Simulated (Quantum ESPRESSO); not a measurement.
# FeAgO2: parallel and opposed starts

Wanted: the moments of FeAgO2 and the energy of each order that was tried.

Calculated with Quantum ESPRESSO 7.5; LDA with U = 4.5 eV on Fe d (ortho-atomic projectors); plane waves with GBRV 1.5 LDA potentials, no spin-orbit coupling.

The database entry behind the starting cell has ideal inner coordinates that were not refined, so it need not match the best structure at ambient conditions.

## Step 1: Set-up

Symmetry: P6_3/mmc, No. 194, hexagonal system. The conventional cell has a = 3.039 Å, b = 3.039 Å, c = 12.395 Å, α = 90.00°, β = 90.00°, γ = 120.00°. Nearest to Fe lie 6 O at 2.04 Å. Nearest to Ag lie 2 O at 2.07 Å. Nearest to O lie 3 Fe at 2.04 Å and 1 Ag at 2.07 Å. Farther neighbours and most contacts between anions are not listed.

The cell comes from the Crystallography Open Database.

## Step 2: Run 1, typed as ferro ++

The signs are those of the starting moments on the seeded atoms, the atoms that are given a moment.

pw.in reads:

```
&CONTROL
  calculation = 'scf'
  prefix = 'pwscf'
  outdir = './tmp'
  pseudo_dir = './pseudo'
  disk_io = 'nowf'
/
&SYSTEM
  ibrav = 0
  celldm(1) = 8
  nat = 8
  ntyp = 3
  ecutwfc = 40
  ecutrho = 280
  nbnd = 64
  occupations = 'smearing'
  smearing = 'fd'
  degauss = 0.00367493
  nspin = 2
  starting_magnetization(1) = 0.25
  starting_magnetization(2) = 0
  starting_magnetization(3) = 0
/
&ELECTRONS
  conv_thr = 1.6d-08
  electron_maxstep = 150
  mixing_beta = 0.3
/
ATOMIC_SPECIES
Fe     55.8450 fe_lda_v1.5.uspp.F.UPF
Ag    107.8682 ag_lda_v1.4.uspp.F.UPF
O      15.9990 o_lda_v1.2.uspp.F.UPF
CELL_PARAMETERS alat
   0.7178597115922    0.0000000000000    0.0000000000000
  -0.3589298557961    0.6216847465920    0.0000000000000
   0.0000000000000    0.0000000000000    2.9278944143421
ATOMIC_POSITIONS crystal
Fe      0.0000000000    0.0000000000    0.0000000000
Fe      0.0000000000    0.0000000000    0.5000000000
Ag      0.3333333333    0.6666666667    0.2500000000
Ag      0.6666666667    0.3333333333    0.7500000000
O       0.3333333333    0.6666666667    0.0833000000
O       0.6666666667    0.3333333333    0.5833000000
O       0.3333333333    0.6666666667    0.4167000000
O       0.6666666667    0.3333333333    0.9167000000
K_POINTS automatic
8 8 2 0 0 0
HUBBARD {ortho-atomic}
U Fe-3d 4.5000
```

Run with:

```
$ OMP_NUM_THREADS=1 mpirun -n 4 pw.x -nk 4 -in pw.in > pw.out
```

Log:

```text
Program PWSCF v.7.5 starts

     Message from routine setup:
     using ibrav=0 with symmetry is DISCOURAGED, use correct ibrav instead

     K-points division:     npool     =       4
     Subspace diagonalization in iterative solution of the eigenvalue problem:

     G-vector sticks info
     --------------------
     sticks:   dense  smooth     PW     G-vecs:    dense   smooth      PW
     Sum         649     367    109                53045    22877    3917

     Using Slab Decomposition

     bravais-lattice index     =            0
     lattice parameter (alat)  =       8.0000  a.u.
     unit-cell volume          =     669.0139 (a.u.)^3
     number of atoms/cell      =            8
     number of atomic types    =            3
     number of electrons       =        94.00
     number of Kohn-Sham states=           64
     kinetic-energy cutoff     =      40.0000  Ry
     charge density cutoff     =     280.0000  Ry
     scf convergence threshold =      1.6E-08
     mixing beta               =       0.3000
     number of iterations used =            8  plain     mixing
     Exchange-correlation= SLA  PZ   NOGX NOGC
                           (   1   1   0   0   0   0   0)
     Hubbard projectors: ortho-atomic
     Hubbard parameters of DFT+U (Dudarev formulation) in eV:
     U(Fe-3d) =  4.5000

     Internal variables: lda_plus_u =T, lda_plus_u_kind = 0

     Internal variables: orbital_resolved =F, hub_pot_fix =F, apply_U = F

     celldm(1)=   8.000000  celldm(2)=   0.000000  celldm(3)=   0.000000
     celldm(4)=   0.000000  celldm(5)=   0.000000  celldm(6)=   0.000000

     crystal axes: (cart. coord. in units of alat)
               a(1) = (   0.717860   0.000000   0.000000 )
               a(2) = (  -0.358930   0.621685   0.000000 )
               a(3) = (   0.000000   0.000000   2.927894 )

     reciprocal axes: (cart. coord. in units 2 pi/alat)
               b(1) = (  1.393030  0.804266 -0.000000 )
               b(2) = (  0.000000  1.608532  0.000000 )
               b(3) = (  0.000000 -0.000000  0.341542 )

     PseudoPot. # 1 for Fe read from file:
     fe_lda_v1.5.uspp.F.UPF
     Pseudo is Ultrasoft + core correction, Zval = 16.0
     Generated by new atomic code, or converted to UPF format
     Using radial grid of  861 points,  6 beta functions with:
                l(1) =   0
                l(2) =   0
                l(3) =   1
                l(4) =   1
                l(5) =   2
                l(6) =   2
     Q(r) pseudized with  8 coefficients,  rinner =    1.000   1.000   1.000
                                                       1.000   1.000

     PseudoPot. # 2 for Ag read from file:
     ag_lda_v1.4.uspp.F.UPF
     Pseudo is Ultrasoft + core correction, Zval = 19.0
     Generated by new atomic code, or converted to UPF format
     Using radial grid of  887 points,  6 beta functions with:
                l(1) =   0
                l(2) =   0
                l(3) =   1
                l(4) =   1
                l(5) =   2
                l(6) =   2
     Q(r) pseudized with  6 coefficients,  rinner =    1.300   1.300   1.300
                                                       1.300   1.300

     PseudoPot. # 3 for O  read from file:
     o_lda_v1.2.uspp.F.UPF
     Pseudo is Ultrasoft + core correction, Zval =  6.0
     Generated by new atomic code, or converted to UPF format
     Using radial grid of  737 points,  5 beta functions with:
                l(1) =   0
                l(2) =   0
                l(3) =   1
                l(4) =   1
                l(5) =   2
     Q(r) pseudized with  8 coefficients,  rinner =    0.900   0.900   0.900
                                                       0.900   0.900

     atomic species   valence    mass     pseudopotential
     Fe               16.00    55.84500     Fe( 1.00)
     Ag               19.00   107.86820     Ag( 1.00)
     O                 6.00    15.99900     O ( 1.00)

     Starting magnetic structure
     atomic species   magnetization
     Fe              0.250
     Ag              0.000
     O               0.000

     24 Sym. Ops., with inversion, found (12 have fractional translation)

   Cartesian axes

     site n.     atom                  positions (alat units)
         1        Fe     tau(   1) = (   0.0000000   0.0000000   0.0000000  )
         2        Fe     tau(   2) = (   0.0000000   0.0000000   1.4639472  )
         3        Ag     tau(   3) = (  -0.0000000   0.4144565   0.7319736  )
         4        Ag     tau(   4) = (   0.3589299   0.2072282   2.1959208  )
         5        O      tau(   5) = (  -0.0000000   0.4144565   0.2438936  )
         6        O      tau(   6) = (   0.3589299   0.2072282   1.7078408  )
         7        O      tau(   7) = (  -0.0000000   0.4144565   1.2200536  )
         8        O      tau(   8) = (   0.3589299   0.2072282   2.6840008  )

     number of k points=    20  Fermi-Dirac smearing, width (Ry)=  0.0037
                       cart. coord. in units 2pi/alat
        k(    1) = (   0.0000000   0.0000000   0.0000000), wk =   0.0078125
        k(    2) = (   0.0000000   0.0000000  -0.1707712), wk =   0.0078125
        k(    3) = (   0.0000000   0.2010665   0.0000000), wk =   0.0468750
        k(    4) = (   0.0000000   0.2010665  -0.1707712), wk =   0.0468750
        k(    5) = (   0.0000000   0.4021331   0.0000000), wk =   0.0468750
        [... 15 further k-points ...]

     Dense  grid:    53045 G-vectors     FFT dimensions: (  32,  32, 128)

     Smooth grid:    22877 G-vectors     FFT dimensions: (  24,  24,  96)

     Check: negative core charge=   -0.000026
     Generating pointlists ...
     new r_m :   0.1984 (alat units)  1.5869 (a.u.) for type    1
     new r_m :   0.2013 (alat units)  1.6107 (a.u.) for type    2
     new r_m :   0.1984 (alat units)  1.5869 (a.u.) for type    3

     Initial potential from superposition of free atoms

     starting charge      90.9999, renormalised to      94.0000

     STARTING HUBBARD OCCUPATIONS:

     =================== HUBBARD OCCUPATIONS ===================
     ------------------------ ATOM    1 ------------------------
     Tr[ns(  1)] (up, down, total) =   5.00000  0.00000  5.00000
     Atomic magnetic moment for atom   1 =   5.00000
     [... lines left out ...]
     ------------------------ ATOM    2 ------------------------
     Tr[ns(  2)] (up, down, total) =   5.00000  0.00000  5.00000
     Atomic magnetic moment for atom   2 =   5.00000
     [... lines left out ...]
     Number of occupied Hubbard levels =   10.0000

     Atomic wfc used for Hubbard projectors are orthogonalized

     Starting wfcs are   68 randomized atomic wfcs

     Self-consistent Calculation

     iteration #  1     ecut=    40.00 Ry     beta= 0.30
     Davidson diagonalization with overlap
     ethr =  1.00E-02,  avg # of iterations =  4.2

     =================== HUBBARD OCCUPATIONS ===================
     ------------------------ ATOM    1 ------------------------
     Tr[ns(  1)] (up, down, total) =   4.95905  4.69021  9.64926
     Atomic magnetic moment for atom   1 =   0.26883
     [... lines left out ...]
     ------------------------ ATOM    2 ------------------------
     Tr[ns(  2)] (up, down, total) =   4.95905  4.69021  9.64926
     Atomic magnetic moment for atom   2 =   0.26883
     [... lines left out ...]
     Number of occupied Hubbard levels =   19.2985

     total energy              =   -1187.24197275 Ry
     estimated scf accuracy    <      79.51259993 Ry

     total magnetization       =     0.52 Bohr mag/cell
     absolute magnetization    =     1.34 Bohr mag/cell

     iteration #  2     ecut=    40.00 Ry     beta= 0.30
     Davidson diagonalization with overlap
     ethr =  1.00E-02,  avg # of iterations =  4.4

     total energy              =   -1212.10676426 Ry
     estimated scf accuracy    <     189.64631983 Ry

     total magnetization       =     0.29 Bohr mag/cell
     absolute magnetization    =     0.39 Bohr mag/cell

     iteration #  3     ecut=    40.00 Ry     beta= 0.30
     Davidson diagonalization with overlap
     ethr =  1.00E-02,  avg # of iterations =  4.8

     total energy              =   -1219.62980036 Ry
     estimated scf accuracy    <      17.43862995 Ry

     total magnetization       =     6.00 Bohr mag/cell
     absolute magnetization    =     6.16 Bohr mag/cell

     [... further iterations left out ...]

     iteration # 16     ecut=    40.00 Ry     beta= 0.30
     Davidson diagonalization with overlap
     ethr =  2.42E-07,  avg # of iterations =  1.6

     total energy              =   -1220.78607035 Ry
     estimated scf accuracy    <       0.00001934 Ry

     total magnetization       =    10.00 Bohr mag/cell
     absolute magnetization    =    10.00 Bohr mag/cell

     iteration # 17     ecut=    40.00 Ry     beta= 0.30
     Davidson diagonalization with overlap
     ethr =  2.06E-08,  avg # of iterations =  1.5

     total energy              =   -1220.78607169 Ry
     estimated scf accuracy    <       0.00000322 Ry

     total magnetization       =    10.00 Bohr mag/cell
     absolute magnetization    =    10.00 Bohr mag/cell

     iteration # 18     ecut=    40.00 Ry     beta= 0.30
     Davidson diagonalization with overlap
     ethr =  3.43E-09,  avg # of iterations =  1.3

     total energy              =   -1220.78607205 Ry
     estimated scf accuracy    <       0.00000019 Ry

     total magnetization       =    10.00 Bohr mag/cell
     absolute magnetization    =    10.00 Bohr mag/cell

     iteration # 19     ecut=    40.00 Ry     beta= 0.30
     Davidson diagonalization with overlap
     ethr =  2.00E-10,  avg # of iterations =  2.0

     Magnetic moment per site  (integrated on atomic sphere of radius R)
     atom   1 (R=0.198)  charge= 13.0782  magn=  3.9684
     atom   2 (R=0.198)  charge= 13.0782  magn=  3.9684
     atom   3 (R=0.201)  charge= 15.3273  magn=  0.0408
     atom   4 (R=0.201)  charge= 15.3273  magn=  0.0408
     atom   5 (R=0.198)  charge=  5.5562  magn=  0.2899
     atom   6 (R=0.198)  charge=  5.5562  magn=  0.2899
     atom   7 (R=0.198)  charge=  5.5562  magn=  0.2899
     atom   8 (R=0.198)  charge=  5.5562  magn=  0.2899

     End of self-consistent calculation

     =================== HUBBARD OCCUPATIONS ===================
     ------------------------ ATOM    1 ------------------------
     Tr[ns(  1)] (up, down, total) =   4.97885  0.73141  5.71027
     Atomic magnetic moment for atom   1 =   4.24744
     [... lines left out ...]
     ------------------------ ATOM    2 ------------------------
     Tr[ns(  2)] (up, down, total) =   4.97885  0.73141  5.71027
     Atomic magnetic moment for atom   2 =   4.24744
     [... lines left out ...]
     Number of occupied Hubbard levels =   11.4205

     [... lines left out ...]
     the Fermi energy is    11.7906 ev

!    total energy              =   -1220.78607208 Ry
     estimated scf accuracy    <       0.00000001 Ry
     smearing contrib. (-TS)   =      -0.00000026 Ry
     internal energy E=F+TS    =   -1220.78607182 Ry

     The total energy is F=E-TS. E is the sum of the following terms:
     one-electron contribution =    -637.31250146 Ry
     hartree contribution      =     359.96206824 Ry
     xc contribution           =    -143.45559450 Ry
     ewald contribution        =    -800.17791989 Ry
     Hubbard energy            =       0.19787578 Ry

     total magnetization       =    10.00 Bohr mag/cell
     absolute magnetization    =    10.00 Bohr mag/cell

     convergence has been achieved in  19 iterations

=------------------------------------------------------------------------------=
   JOB DONE.
=------------------------------------------------------------------------------=
```

It took 52 s on 4 MPI ranks of Intel Xeon Platinum 8375C at 2.90GHz (Ice Lake), shared host; peak memory 0.63 GiB; 3.5 min of CPU time.

Spin moment in the atom's sphere by atom:

```tsv
atom	spin moment in the atom's sphere (μB)
Fe1	3.97
Fe2	3.97
Ag3	0.04
Ag4	0.04
O5	0.29
O6	0.29
O7	0.29
O8	0.29
```

Read from the output:

| Quantity | Value |
| --- | --- |
| smearing term TS | 3.48e-6 eV |
| magnetization | 10 μB |
| absolute magnetization | 10.00 μB |
| final state | ferromagnetic |

(Continued in part 2 of 3.)

[Logs and program files are shortened in this print: banners, set-up blocks, solver, clock and traceback lines can be left out without a mark of their own.]

[Logs are printed without paths, hosts, clocks, repeated set-up lines and the standing remarks that a program may print on its own settings, such as how far it seeks lower states.]

[Hosts, paths, dates, database ids (printed as entryN), source tags and the programs' standing remarks are cut or masked in the printed files.]

[Where a cell is said to come from a database of computed structures, the database is the Materials Project.]
